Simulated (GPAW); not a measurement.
# TlBiS2 (R-3m): G0W0 with GPAW, start to end

Aim: the G0W0 gap of TlBiS2 (R-3m) on LDA, step by step.

Program: GPAW 26.7.0. Level of theory: LDA and many-body steps on it, plane waves. Results are calculated unless marked as measured.

### 1. The structure

It takes space group R-3m (No. 166, trigonal). Conventional cell: a = 4.104 Å, b = 4.104 Å, c = 21.872 Å, α = 90.00°, β = 90.00°, γ = 120.00°. Nearest to Tl lie 6 S at 3.16 Å. Nearest to Bi lie 6 S at 2.83 Å. Nearest to S lie 3 Bi at 2.83 Å and 3 Tl at 3.16 Å. Farther neighbours and most contacts between anions are not listed.

Coordinates:

```
Tl Bi S
1.0
     2.05205    1.18475    7.29067
    -2.05205    1.18475    7.29067
     0.00000   -2.36950    7.29067
Tl Bi S
1 1 2
Cartesian
  0.0000 0.0000 10.9360
  0.0000 0.0000 0.0000
  0.0000 0.0000 5.7392
  0.0000 0.0000 16.1328
```

The cell and positions come from the Crystallography Open Database and are kept as given unless a step says otherwise. Spin-orbit coupling is left out unless a step names it.

### 2. Ground state

This step: GPAW 26.7.0; DFT, LDA, plane waves, PAW.

The ground-state density comes first.

run.py reads:

```python
import json
import numpy as np
from gpaw.mpi import world
from ase import Atoms
from gpaw import GPAW, PW, FermiDirac

atoms = Atoms(['Tl', 'Bi', 'S', 'S'],
    cell=[[2.0520500000, 1.1847516199, 7.2906666667],
      [-2.0520500000, 1.1847516199, 7.2906666667],
      [0.0000000000, -2.3695032398, 7.2906666667]],
    scaled_positions=[[0.5000000000, 0.5000000000, 0.5000000000],
      [0.0000000000, 0.0000000000, 0.0000000000],
      [0.2624000000, 0.2624000000, 0.2624000000],
      [0.7376000000, 0.7376000000, 0.7376000000]],
    pbc=(True, True, True))
calc = GPAW(mode=PW(450),
    xc='LDA',
    kpts={'size': (6, 6, 6), 'gamma': True},
    occupations=FermiDirac(0.001),
    nbands=-8,
    convergence={'density': 1e-6, 'bands': -3},
    maxiter=100,
    txt='gs.txt')
atoms.calc = calc
res = {'energy': atoms.get_potential_energy()}
kpts = calc.get_ibz_k_points()
res['kpts'] = kpts
res['eigenvalues'] = [calc.get_eigenvalues(kpt=k) for k in range(len(kpts))]
res['n_electrons'] = calc.get_number_of_electrons()
calc.write('gs.gpw')

if world.rank == 0:
    with open('result.json', 'w') as f:
        json.dump(res, f, default=lambda x: x.tolist())
```

Run with:

```bash
> mpirun -n 4 gpaw python run.py
```

Numbers of over 12 decimals in the logs are rounded to 6 here.

Log:

```text
__  _  _
 | _ |_)|_||  |
 |__||  | ||/\| - 26.7.0

Input parameters:
  mode=PW(ecut=450.000000),
  convergence={'density': 1e-06, 'bands': -3},
  kpts=MonkhorstPack(size=(6, 6, 6), gamma=True),
  maxiter=100,
  nbands=-8,
  occupations=Occupations(name='fermi-dirac', width=0.001, fixmagmom=False),
  xc=XC(name='LDA')
  [... matrices ...]
Diagonalizing LCAO Hamiltonian
Converting LCAO to pw mode

       S

       Tl

       S

       Bi

Atoms  # Å, Bohr magnetons
|   | symbol |         x |         y |         z |    initial magnetic moments |
| 0 |     Tl |  0.000000 |  0.000000 | 10.936000 | ( 0.0000,  0.0000,  0.0000) |
| 1 |     Bi |  0.000000 |  0.000000 |  0.000000 | ( 0.0000,  0.0000,  0.0000) |
| 2 |      S |  0.000000 |  0.000000 |  5.739213 | ( 0.0000,  0.0000,  0.0000) |
| 3 |      S | -0.000000 | -0.000000 | 16.132787 | ( 0.0000,  0.0000,  0.0000) |

Unit cell  # Å
| periodic |         x |         y |        z |  lengths |    angles |
|      yes |  2.052050 |  1.184752 | 7.290667 | 7.666053 | 31.052535 |
|      yes | -2.052050 |  1.184752 | 7.290667 | 7.666053 | 31.052535 |
|      yes |  0.000000 | -2.369503 | 7.290667 | 7.666053 | 31.052535 |

Number of symmetries: 12
Symmetry operations  # r_c * U_cc + t_c -> r_c
|    | kind |            matrix            |
|  0 |  E   |  1, 0, 0,  0, 1, 0,  0, 0, 1 |
|  1 |  σ   |  1, 0, 0,  0, 0, 1,  0, 1, 0 |
|  2 |  σ   |  0, 1, 0,  1, 0, 0,  0, 0, 1 |
|  3 |  C3  |  0, 1, 0,  0, 0, 1,  1, 0, 0 |
|  4 |  C3  |  0, 0, 1,  1, 0, 0,  0, 1, 0 |
|  5 |  σ   |  0, 0, 1,  0, 1, 0,  1, 0, 0 |
|  6 |  C2  |  0, 0,-1,  0,-1, 0, -1, 0, 0 |
|  7 |  S6  |  0, 0,-1, -1, 0, 0,  0,-1, 0 |
|  8 |  S6  |  0,-1, 0,  0, 0,-1, -1, 0, 0 |
|  9 |  C2  |  0,-1, 0, -1, 0, 0,  0, 0,-1 |
| 10 |  C2  | -1, 0, 0,  0, 0,-1,  0,-1, 0 |
| 11 |  i   | -1, 0, 0,  0,-1, 0,  0, 0,-1 |

BZ-sampling:
  Number of BZ points: 216
  Number of IBZ points: 32

  Monkhorst-Pack size: [6, 6, 6]
  Monkhorst-Pack shift: [0.083333, 0.083333, 0.083333]

K-points  # in reciprocal-cell coordinates
|     |                                coordinates |     weight |
|   0 | (  0.00000000,   0.00000000,   0.00000000) | 0.00462963 |
|   1 | (  0.16666667,   0.00000000,  -0.16666667) | 0.02777778 |
|   2 | (  0.16666667,   0.00000000,   0.00000000) | 0.02777778 |
|   3 | (  0.16666667,   0.16666667,  -0.16666667) | 0.02777778 |
|   4 | (  0.16666667,   0.16666667,   0.00000000) | 0.02777778 |
|   5 | (  0.16666667,   0.16666667,   0.16666667) | 0.00925926 |
|   6 | (  0.33333333,  -0.16666667,  -0.16666667) | 0.02777778 |
|   7 | (  0.33333333,   0.00000000,  -0.33333333) | 0.02777778 |
|   8 | (  0.33333333,   0.00000000,  -0.16666667) | 0.05555556 |
|   9 | (  0.33333333,   0.00000000,   0.00000000) | 0.02777778 |
| ... |                                            |            |
|  31 | (  0.50000000,   0.50000000,   0.50000000) | 0.00462963 |

Plane wave coefficients: 2328
Cutoff: 450.000000 eV

Spin-components: 1 (collinear spins)
Bands:           28
Projectors:      22
Spin-degeneracy: 2
Datatype:        complex128

  Storage: CPU
  Wave functions: 33_216_512 bytes (8_304_128 per core)
  Projectors: 35_589_120 bytes (8_897_280 per core)
  [... matrices ...]
Parallelization:
  kpt:    4
  domain: 1
  band:   1

Density:
  Valence electrons: 40.0
  Components: 1
  Grid points: [40 40 40]
  Charge: 0.0  # |e|

Potential:
  Grid points: [40 40 40]

species:
  Tl:
    name:    Thallium
    Z:       81.0
    valence: 13
    core:    68
    charge:  0.0  # [|e|]
    compensation charges:
      type: gauss
      rc: 0.38  # [Å]
      lmax: 2
    cutoffs:
      filter: 2.11  # [Å]
      core: 2.55  # [Å]
    projectors
    | kind |    occ | energy [eV] | rcut [Å] |
    |   6s |  2.000 |      -9.777 |    1.212 |
    |   6p |  1.000 |      -2.584 |    1.270 |
    |   5d | 10.000 |     -15.654 |    1.191 |
    |    s |        |      17.435 |    1.212 |
    |    p |        |      24.627 |    1.270 |
    |    d |        |      11.557 |    1.191 |

    Using partial waves for Tl as LCAO basis

  Bi:
    name:    Bismuth
    Z:       83.0
    valence: 15
    core:    68
    charge:  0.0  # [|e|]
    compensation charges:
      type: gauss
      rc: 0.38  # [Å]
      lmax: 2
    cutoffs:
      filter: 2.23  # [Å]
      core: 2.33  # [Å]
    projectors
    | kind |    occ | energy [eV] | rcut [Å] |
    |   6s |  2.000 |     -14.665 |    1.286 |
    |   6p |  3.000 |      -4.777 |    1.275 |
    |   5d | 10.000 |     -27.225 |    1.349 |
    |    s |        |      12.546 |    1.286 |
    |    p |        |      22.434 |    1.275 |
    |    d |        |      -0.013 |    1.349 |

    Using partial waves for Bi as LCAO basis

  S:
    name:    Sulfur
    Z:       16.0
    valence: 6
    core:    10
    charge:  0.0  # [|e|]
    compensation charges:
      type: gauss
      rc: 0.24  # [Å]
      lmax: 2
    cutoffs:
      filter: 1.77  # [Å]
      core: 1.66  # [Å]
    projectors
    | kind |    occ | energy [eV] | rcut [Å] |
    |   3s |  2.000 |     -17.278 |    0.974 |
    |   3p |  4.000 |      -7.106 |    0.979 |
    |    s |        |       9.933 |    0.974 |
    |    p |        |      20.105 |    0.979 |
    |    d |        |       0.000 |    0.900 |

    Using partial waves for S as LCAO basis

Reference energy: -1155935.353079  # eV

eigensolver:
  PPCG
  Converge bands: -3
  niter=2

density mixing:
  MSR1-Mixer
  Pratt-step length: 0.05
  Maximum mixing coefficient: 0.75
  Old densities: 10
  SVD Regularization: 0.005
  Good broyden scale: 1.0
  Trust region scale: 1.0
  Backstep threshold: 4.0
  History deletion threshold: 6.0
  Fourier metric: weight=20.0, sigma=0.015

occupation numbers:
  Fermi-Dirac:
    width: 0.0010  # eV

poisson solver:
  ecut: 3600.000000  # eV

xc functional:
  name: None

Initialization done in: 6.269 s

convergence criteria:
- Maximum integral of absolute [dens]ity change: 1e-06 electrons / valence electron
- Maximum [total energy] change in last 3 cyles: 0.0005 eV / valence electron
- Maximum integral of absolute [eigenst]ate change: 4e-08 eV^2 / valence electron
maximum number of iterations: 100

SCF iterations
|iter     |     time |      energy | eigst |  dens |
|iter:   1|  |  -20.327162 | +0.29 |       |
|iter:   2|  |  -20.117098 | -0.98 | -1.18 |
|iter:   3|  |  -19.502691 | -1.61 | -1.24 |
|iter:   4|  |  -19.494404 | -2.98 | -1.81 |
|iter:   5|  |  -19.494532c| -3.04 | -2.19 |
|iter:   6|  |  -19.492064c| -3.70 | -2.49 |
|iter:   7|  |  -19.492105c| -5.39 | -3.45 |
|iter:   8|  |  -19.492116c| -6.18 | -3.92 |
|iter:   9|  |  -19.492117c| -7.32 | -4.68 |
|iter:  10|  |  -19.492117c| -7.61c| -5.13 |
|iter:  11|  |  -19.492117c| -8.23c| -5.71 |
|iter:  12|  |  -19.492117c| -8.70c| -6.23c|

Converged in 12 steps
SCF loop duration: 21.255 s (1.771 s/step)
Energy contributions relative to reference atoms: (reference = -1155935.353079)
  [... matrices ...]
Energy contributions:
  Kinetic:          32.638380
  Coulomb:         -32.492343
  Zero:             -1.261695
  External:          0.000000
  Xc:              -18.376459
  Entropy:          -0.000000
  Spinorbit:         0.000000
  ----------------------------
  Free energy:     -19.492117
  Extrapolated:    -19.492117

dipole moment: (0.000000, 0.000000, -85.707264)  # |e|*Ang

Fermi level: 5.580
Eigenvalues  # (at kpt = [0.000, 0.000, 0.000])
| band index |      eig [eV] | occ [0-2] |
|          0 |       -17.739 |     2.000 |
|        ... |               |           |
|         12 |        -3.656 |     2.000 |
|         13 |        -0.069 |     2.000 |
|         14 |         3.153 |     2.000 |
|         15 |         3.175 |     2.000 |
|         16 |         3.175 |     2.000 |
|         17 |         3.784 |     2.000 |
|         18 |         3.784 |     2.000 |
|         19 |         5.429 |     2.000 |
|         20 |         5.621 |     0.000 |
|         21 |         7.225 |     0.000 |
|         22 |         7.225 |     0.000 |
|         23 |        10.768 |     0.000 |
|         24 |        11.559 |     0.000 |
|         25 |        11.559 |     0.000 |
|         26 |        12.093 |     0.000 |
|         27 |        12.368 |     0.000 |

Gap: 0.192 eV
Transition (v -> c):
  (s=0, k=0, n=19, [0.00, 0.00, 0.00]) -> (s=0, k=0, n=20, [0.00, 0.00, 0.00])
No difference between direct/indirect transitions
# Writing to gs.gpw (mode='')
  [... matrices ...]
```

Run time: 31 s. Hardware: 4 MPI ranks of AMD EPYC 7R43, shared host; peak memory 1.1 GiB.

This step gave:

| Item | Value |
| --- | --- |
| total energy | -19.49 eV |
| gap | 0.1919 eV |
| k of the valence top | 0, 0, 0 |
| k of the conduction bottom | 0, 0, 0 |
| least direct gap | 0.1919 eV |

The gap is direct, at Γ.

### 3. Bands along the symmetry lines

The cheap functional maps the bands first; the places of the edges decide which points the dearer methods must see.

run.py reads:

```python
import json
import numpy as np
from gpaw.mpi import world
from gpaw import GPAW

path = [[0.000000, 0.000000, 0.000000],
    [0.062500, 0.062500, 0.062500],
    [0.125000, 0.125000, 0.125000],
    [0.187500, 0.187500, 0.187500],
    [0.250000, 0.250000, 0.250000],
    [0.312500, 0.312500, 0.312500],
    [0.375000, 0.375000, 0.375000],
    [0.437500, 0.437500, 0.437500],
    [0.500000, 0.500000, 0.500000],
    [0.539466, 0.460534, 0.500000],
    [0.578932, 0.421068, 0.500000],
    [0.618398, 0.381602, 0.500000],
    [0.657864, 0.342136, 0.500000],
    [0.697330, 0.302670, 0.500000],
    [0.736796, 0.263204, 0.500000],
    [0.776263, 0.223737, 0.500000],
    [0.815729, 0.184271, 0.500000],
    [0.500000, -0.184271, 0.184271],
    [0.500000, -0.161237, 0.161237],
    [0.500000, -0.138204, 0.138204],
    [0.500000, -0.115170, 0.115170],
    [0.500000, -0.092136, 0.092136],
    [0.500000, -0.069102, 0.069102],
    [0.500000, -0.046068, 0.046068],
    [0.500000, -0.023034, 0.023034],
    [0.500000, 0.000000, 0.000000],
    [0.437500, 0.000000, 0.000000],
    [0.375000, 0.000000, 0.000000],
    [0.312500, 0.000000, 0.000000],
    [0.250000, 0.000000, 0.000000],
    [0.187500, 0.000000, 0.000000],
    [0.125000, 0.000000, 0.000000],
    [0.062500, 0.000000, 0.000000],
    [0.000000, 0.000000, 0.000000],
    [0.042767, -0.042767, 0.000000],
    [0.085534, -0.085534, 0.000000],
    [0.128301, -0.128301, 0.000000],
    [0.171068, -0.171068, 0.000000],
    [0.213835, -0.213835, 0.000000],
    [0.256602, -0.256602, 0.000000],
    [0.299369, -0.299369, 0.000000],
    [0.342136, -0.342136, -0.000000],
    [0.657864, 0.000000, 0.342136],
    [0.638131, 0.000000, 0.361869],
    [0.618398, 0.000000, 0.381602],
    [0.598665, 0.000000, 0.401335],
    [0.578932, 0.000000, 0.421068],
    [0.559199, 0.000000, 0.440801],
    [0.539466, 0.000000, 0.460534],
    [0.519733, 0.000000, 0.480267],
    [0.500000, 0.000000, 0.500000],
    [0.437500, 0.000000, 0.437500],
    [0.375000, 0.000000, 0.375000],
    [0.312500, 0.000000, 0.312500],
    [0.250000, 0.000000, 0.250000],
    [0.187500, 0.000000, 0.187500],
    [0.125000, 0.000000, 0.125000],
    [0.062500, 0.000000, 0.062500],
    [0.000000, 0.000000, 0.000000]]
calc = GPAW('gs.gpw').fixed_density(kpts=path,
    symmetry='off',
    nbands=30,
    convergence={'bands': 26},
    txt='bands.txt')
res = {}
kpts = calc.get_ibz_k_points()
res['kpts'] = kpts
res['eigenvalues'] = [calc.get_eigenvalues(kpt=k) for k in range(len(kpts))]
res['n_electrons'] = calc.get_number_of_electrons()

if world.rank == 0:
    with open('result.json', 'w') as f:
        json.dump(res, f, default=lambda x: x.tolist())
```

Run with:

```bash
> mpirun -n 4 gpaw python run.py
```

Log:

```text
Diagonalizing LCAO Hamiltonian
Converting LCAO to pw mode
convergence criteria:
- Maximum integral of absolute [eigenst]ate change: 4e-08 eV^2 / valence electron
maximum number of iterations: 100

SCF iterations
|iter     |     time |      energy | eigst |  dens |
|iter:   1|  |             | +0.28 |       |
|iter:   2|  |             | -1.01 |       |
|iter:   3|  |             | -2.60 |       |
|iter:   4|  |             | -3.82 |       |
|iter:   5|  |             | -5.00 |       |
|iter:   6|  |             | -5.94 |       |
|iter:   7|  |             | -7.00 |       |
|iter:   8|  |             | -7.66c|       |
SCF steps: 8
  __  _  _
 | _ |_)|_||  |
 |__||  | ||/\| - 26.7.0

Input parameters:
  mode=PW(ecut=450.000000),
  convergence={'bands': 26},
  gpts=array([40, 40, 40]),
  kpts=KPoints(kpts=array([[ 0.      ,  0.      ,  0.      ],
         [ 0.0625  ,  0.0625  ,  0.0625  ],
         [ 0.125   ,  0.125   ,  0.125   ],
         [ 0.1875  ,  0.1875  ,  0.1875  ],
[...]
[ 0.539466,  0.460534,  0.5     ],
         [ 0.578932,  0.421068,  0.5     ],
         [ 0.618398,  0.381602,  0.5     ],
[...]
[ 0.5     , -0.184271,  0.184271],
         [ 0.5     , -0.161237,  0.161237],
         [ 0.5     , -0.138204,  0.138204],
[...]
[ 0.5     , -0.092136,  0.092136],
         [ 0.5     , -0.069102,  0.069102],
         [ 0.5     , -0.046068,  0.046068],
         [ 0.5     , -0.023034,  0.023034],
[...]
[ 0.299369, -0.299369,  0.      ],
         [ 0.342136, -0.342136, -0.      ],
         [ 0.657864,  0.      ,  0.342136],
         [ 0.638131,  0.      ,  0.361869],
         [ 0.618398,  0.      ,  0.381602],
[...]
[ 0.539466,  0.      ,  0.460534],
         [ 0.519733,  0.      ,  0.480267],
[...]
[ 0.125   ,  0.      ,  0.125   ],
         [ 0.0625  ,  0.      ,  0.0625  ],
         [ 0.      ,  0.      ,  0.      ]])),
  maxiter=100,
  nbands=30,
  occupations=Occupations(name='fermi-dirac', width=0.001, fixmagmom=False),
  parallel={},
  symmetry=Symmetry(point_group=False, time_reversal=False),
  xc=XC(name='LDA')
  [... matrices ...]
timing:  # [seconds]
  Total: 0.159  # ━━━━━━━━━━━━━━━━━━━━━━━━━━━━━━━━━━━━━━━━━━━━━━━━━━━━━━━━━━━
```

Wall time 43 s (4 MPI ranks); peak memory 1.2 GiB; 2.9 min of CPU time.

Numbers from this step:

```
gap                        : 0.1919 eV
k of the valence top       : 0, 0, 0
k of the conduction bottom : 0, 0, 0
least direct gap           : 0.1919 eV
```

The gap is 0.192 eV, as in the run before at this level.

The electronic bands at the labelled points (eV, zero at the top of the highest filled band):

```
     point  band 17  band 18  band 19  band 20  band 21  band 22  band 23  band 24
         Γ    -2.25    -1.65    -1.65     0.00     0.19     1.80     1.80     5.34
   halfway    -2.02    -1.69    -1.69    -0.44     0.74     1.93     1.93     4.39
         T    -1.75    -1.74    -1.74    -0.70     1.15     2.08     2.08     3.69
   halfway    -2.55    -2.30    -1.33    -1.17     2.11     2.33     2.85     3.96
        H2    -3.50    -2.42    -1.67    -1.26     2.22     2.25     3.51     3.59
jump to H0    -3.50    -2.42    -1.67    -1.26     2.22     2.25     3.51     3.59
   halfway    -3.69    -2.73    -1.10    -0.98     1.75     2.08     3.38     3.94
         L    -2.93    -2.26    -2.11    -2.00     2.29     2.63     3.27     4.13
   halfway    -2.40    -1.79    -1.46    -0.98     1.86     2.12     2.73     4.14
         Γ    -2.25    -1.65    -1.65     0.00     0.19     1.80     1.80     5.34
   halfway    -2.91    -1.68    -0.90    -0.76     1.76     1.89     2.51     4.25
        S0    -3.62    -2.40    -1.76    -0.96     1.67     2.67     3.29     3.88
jump to S2    -3.62    -2.40    -1.76    -0.96     1.67     2.67     3.29     3.88
   halfway    -3.28    -2.41    -1.88    -0.72     0.98     2.46     2.98     4.04
         F    -3.53    -1.70    -1.64    -0.20     0.33     1.73     2.30     4.22
   halfway    -2.37    -1.76    -1.71    -1.16     2.06     2.73     2.75     3.94
         Γ    -2.25    -1.65    -1.65     0.00     0.19     1.80     1.80     5.34
```

### 4. Empty states on the mesh, 4×4×4 mesh, 182 bands

The sums over transitions need many empty states on a uniform mesh; this step solves for them.

run.py reads:

```python
import json
import numpy as np
from gpaw.mpi import world
from gpaw import GPAW

calc = GPAW('gs.gpw').fixed_density(kpts={'size': (4, 4, 4), 'gamma': True},
    parallel={'domain': 1, 'band': 1},
    txt='nscf.txt')
calc.diagonalize_full_hamiltonian(nbands=182)
calc.write('full.gpw', mode='all')
res = {}
kpts = calc.get_ibz_k_points()
res['kpts'] = kpts
res['eigenvalues'] = [calc.get_eigenvalues(kpt=k) for k in range(len(kpts))]
res['n_electrons'] = calc.get_number_of_electrons()

if world.rank == 0:
    with open('result.json', 'w') as f:
        json.dump(res, f, default=lambda x: x.tolist())
```

Run with:

```bash
> mpirun -n 4 gpaw python run.py
```

Log:

```text
Diagonalizing LCAO Hamiltonian
Converting LCAO to pw mode
convergence criteria:
- Maximum integral of absolute [eigenst]ate change: 4e-08 eV^2 / valence electron
maximum number of iterations: 100

SCF iterations
|iter     |     time |      energy | eigst |  dens |
|iter:   1|  |             | +0.22 |       |
|iter:   2|  |             | -0.83 |       |
|iter:   3|  |             | -2.35 |       |
[...]
|iter:   7|  |             | -6.72 |       |
|iter:   8|  |             | -7.24 |       |
|iter:   9|  |             | -7.98c|       |
SCF steps: 9
  __  _  _
 | _ |_)|_||  |
 |__||  | ||/\| - 26.7.0

Input parameters:
  mode=PW(ecut=450.000000),
  convergence={'density': 1e-06, 'bands': -3},
  gpts=array([40, 40, 40]),
  kpts=MonkhorstPack(size=(4, 4, 4), gamma=True),
  maxiter=100,
  nbands=28,
  occupations=Occupations(name='fermi-dirac', width=0.001, fixmagmom=False),
  parallel={'domain': 1, 'band': 1},
  xc=XC(name='LDA')
Matrix size: 2317x2317
# Writing to full.gpw (mode='all')
  [... matrices ...]

timing:  # [seconds]
  Total: 40.580  # ━━━━━━━━━━━━━━━━━━━━━━━━━━━━━━━━━━━━━━━━━━━━━━━━━━━━━━━━━━
```

Elapsed: 55 s, on 4 MPI ranks; peak memory 2.7 GiB; 3.6 min of CPU time.

Numbers from this step:

```
gap                                                           : 0.1919 eV
k of the valence top                                          : 0, 0, 0
k of the conduction bottom                                    : 0, 0, 0
least direct gap                                              : 0.1919 eV
k points computed                                             : 13
lowest point of the top converged band, above the valence top : 67.1075 eV
```

On this mesh the gap is 0.192 eV.

[end of part 1 of 2]

[Paths, hosts, dates, memory and timing lines, banners, echoed tables and standing remarks are left out of the program output.]

[Logs are printed without paths, hosts, clocks, repeated set-up lines and the standing remarks that a program may print on its own settings, such as how far it seeks lower states.]

[Runs of the session that timed out or met a known fault of the program may be left out.]

[Hosts, paths, dates, database ids (printed as entryN), source tags and the programs' standing remarks are cut or masked in the printed files.]
